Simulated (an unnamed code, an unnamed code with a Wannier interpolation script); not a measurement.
# Settings in Wannier-interpolated G0W0: P2Ru (Pnnm), part 2 of 2

How do the Wannier model and the GW settings move the interpolated bands of P2Ru (Pnnm)?

unnamed code; maximally localised Wannier functions, LDA, plane waves, PAW. Known limits of the many-body steps: not at the basis limit; no spin polarisation; d states lean on the start; no spin-orbit coupling; coarse k mesh.

So far. Step 3 (Wannier model on 4×4×6): Near the gap the model misses directly solved bands by 14.1 meV r.m.s. and by 109 meV at most in the window tested. This tests the starting bands, not the corrections carried with them.

## 5. G0W0: 4×4×6 mesh, 361 empty bands, screening to 150 eV

G0W0 replaces the xc potential by the self-energy, built once from these orbitals. Only a window of levels is corrected, while the sums run over the empty bands that the input names.

This step: G0W0 on LDA, plane waves, PAW.

Input file input.yaml:

```yaml
crystal:
  lattice:
    - [5.1169, 0.0, 0.0]
    - [0.0, 5.8915, 0.0]
    - [0.0, 0.0, 2.8709]
  atoms:
    - { symbol: P, position: [0.1617, 0.3727, 0.0] }
    - { symbol: P, position: [0.8383, 0.6273, 0.0] }
    - { symbol: P, position: [0.6617, 0.1273, 0.5] }
    - { symbol: P, position: [0.3383, 0.8727, 0.5] }
    - { symbol: Ru, position: [0.0, 0.0, 0.0] }
    - { symbol: Ru, position: [0.5, 0.5, 0.5] }
kpoints:
  mp_grid: { grid: [4, 4, 6] }
hamiltonian:
  xc: lda
scf:
  occupations: { method: fixed }
gw:
  n_empty_bands: 361
  ecut_chi: 150.0
  qp_bands: [v14, c6]
  screening: { model: contour_deformation }
```

Started as:

```bash
> dft run input.yaml --threads 12 --pin off --max-ram 22118MiB --backend cpu --events-out ev --progress --plain --runs-dir out
```

Numbers of over 12 decimals in the logs are rounded to 6 here.

The log of the run:

```text
[...]
Crystal: 6 atoms, lattice volume = 86.547 Å³
Basis set: ecut = 420 eV, 1671 PW (Γ)
Bands: 32, of which v1, the nominal top of the filled ones, is band 26 counted from 1 (25 counted from 0)
Symmetry: 8 space group operations
[...]
k-points: 36 of 96
[...]
0    20     11.3362   -23.0045     2.3772   -20.8352  0.7163    11.5434    11.5441  root
[...]
35    29     16.3651   -12.5292    -4.5077   -17.4500  0.7625    16.7804    16.7783  root
    35    30     16.3651   -12.5292    -4.5077   -17.4500  0.7625    16.7804    16.7783  root
    35    31     18.4566   -13.2205    -5.2730   -18.9317  0.7470    18.8966    18.8948  root
    35    32     18.4566   -13.2205    -5.2730   -18.9317  0.7470    18.8966    18.8948  root
[key lines of the parts left out:]
SCF converged after 7 iterations
Free energy (F): -14424.691658 eV
Fermi energy:    13.669497 eV
```

It took 23 min on 12 threads of Arm Neoverse N1, shared host; peak memory 3.2 GiB; 4.2 h of CPU time.

The G0W0 gap on the mesh is 0.880 eV.

## 6. G0W0: 2×2×3 mesh, 361 empty bands, screening to 150 eV

Changes to input.yaml since step 5:

```diff
@@ -13,3 +13,3 @@
 kpoints:
-  mp_grid: { grid: [4, 4, 6] }
+  mp_grid: { grid: [2, 2, 3] }
 hamiltonian:
```

The log of the run:

```text
[...]
Crystal: 6 atoms, lattice volume = 86.547 Å³
Basis set: ecut = 420 eV, 1671 PW (Γ)
Bands: 32, of which v1, the nominal top of the filled ones, is band 26 counted from 1 (25 counted from 0)
Symmetry: 8 space group operations
[...]
k-points: 8 of 12
[...]
3    28     14.7662   -17.4829    -3.8540   -21.8089  0.7242    15.2632    15.2382  root ?
[...]
7    29     16.5217   -13.8120    -4.6627   -18.9199  0.7489    16.9684    16.9669  root
     7    30     16.5217   -13.8120    -4.6627   -18.9199  0.7489    16.9684    16.9669  root
     7    31     17.9671   -14.1005    -4.7616   -19.2711  0.7826    18.3965    18.3761  root
     7    32     17.9671   -14.1005    -4.7616   -19.2711  0.7826    18.3965    18.3761  root
[key lines of the parts left out:]
SCF converged after 7 iterations
Free energy (F): -14424.696295 eV
Fermi energy:    13.406364 eV
```

It took 56 s on 12 threads; peak memory 2 GiB; 9.8 min of CPU time.

The G0W0 gap on the mesh is 1.156 eV.

## 7. G0W0: 4×4×6 mesh, 167 empty bands, screening to 90 eV, plasmon pole

input.yaml, the sections that differ from step 6:

```yaml
kpoints:
  mp_grid: { grid: [4, 4, 6] }
gw:
  n_empty_bands: 167
  ecut_chi: 90
  qp_bands: [v14, c6]
  screening: { model: godby_needs }
# crystal, hamiltonian, scf: as in step 6
```

The log of the run:

```text
[...]
Crystal: 6 atoms, lattice volume = 86.547 Å³
Basis set: ecut = 420 eV, 1671 PW (Γ)
Bands: 32, of which v1, the nominal top of the filled ones, is band 26 counted from 1 (25 counted from 0)
Symmetry: 8 space group operations
[...]
k-points: 36 of 96
[...]
0    20     11.3362   -23.0045     2.5844   -20.8352  0.7753    11.7501    11.7514  root
[...]
35    29     16.3651   -12.5292    -4.2560   -17.4500  0.7948    17.0322    17.0300  root
    35    30     16.3651   -12.5292    -4.2560   -17.4500  0.7948    17.0322    17.0300  root
    35    31     18.4566   -13.2205    -4.9378   -18.9317  0.7823    19.2312    19.2300  root
    35    32     18.4566   -13.2205    -4.9378   -18.9317  0.7823    19.2312    19.2300  root
[key lines of the parts left out:]
SCF converged after 7 iterations
Free energy (F): -14424.691658 eV
Fermi energy:    13.669497 eV
```

Run time: 6.3 min. Hardware: 12 threads; peak memory 1.3 GiB; 67 min of CPU time.

The G0W0 gap on the mesh is 0.836 eV.

## 8. Interpolated results

Times are wall times on 12 threads of Arm Neoverse N1, shared host, good to a factor of about two.

```
GW mesh  empty bands  cutoff (eV)            frequency  gap on mesh (eV)  gap over zone (eV)  direct gap (eV)  valence width (eV)  GW time
  4×4×6          361          150  contour deformation             0.880               0.842            1.228               6.891   23 min
  2×2×3          361          150  contour deformation             1.156               0.871            1.219               6.971     56 s
  4×4×6          167           90         plasmon pole             0.836               0.802            1.229               7.194  6.3 min
```

## 9. What came out

```
4×4×6 mesh, 361 empty bands, screening to 150 eV              : 0.84 eV
2×2×3 mesh, 361 empty bands, screening to 150 eV              : 0.87 eV
4×4×6 mesh, 167 empty bands, screening to 90 eV, plasmon pole : 0.80 eV
```

What this shows: The largest change, −0.04 eV in the gap over the zone, comes with 4×4×6 mesh, 167 empty bands, screening to 90 eV, plasmon pole. The first run is a reference, not a converged one, and where a row moves several settings no single cause can be named. Rows on another GW mesh add that mesh's corrections to the bands of the one model. Coarser Wannier mesh (4×4×6): the miss near the gap goes from under 1 (the model on 8×8×12) to 14 meV and the total spread from 52.8 to 47.7 Å². With 2×2×3 mesh, 361 empty bands, screening to 150 eV the gap over the zone moves by +0.03 eV and that on the mesh by +0.28 eV. With 4×4×6 mesh, 167 empty bands, screening to 90 eV, plasmon pole the gap over the zone moves by −0.04 eV and that on the mesh by −0.04 eV. Gaps over the zone and on the mesh differ where an edge lies off the mesh, or where a GW run starts from another density: the starting gap over the zone is 0.441 eV, on the GW meshes it is 0.542 eV and 0.924 eV. The 4×4×6 mesh is coarse for this cell (its supercell is 17 Å along the shortest edge). The RPA ε∞ on it, from the LDA start, is 17.23, 21.32 and 22.17; such meshes misread the long-range screening, most where the gap is narrow. The runs have no spin polarisation. For a closed low-spin shell that is the natural state; where a d or f shell is open it is a constraint, and the gap is then not the crystal's own. With d states at the gap, one-shot GW leans hard on its start. The many-body steps are scalar-relativistic: spin-orbit coupling is not in them.

[Paths, hosts, dates, memory and timing lines, banners, echoed tables and standing remarks are left out of the program output.]

[Logs are printed without paths, hosts, clocks, repeated set-up lines and the standing remarks that a program may print on its own settings, such as how far it seeks lower states.]

[Runs of the session that timed out or met a known fault of the program may be left out.]

[Hosts, paths, dates, database ids (printed as entryN), source tags and the programs' standing remarks are cut or masked in the printed files.]
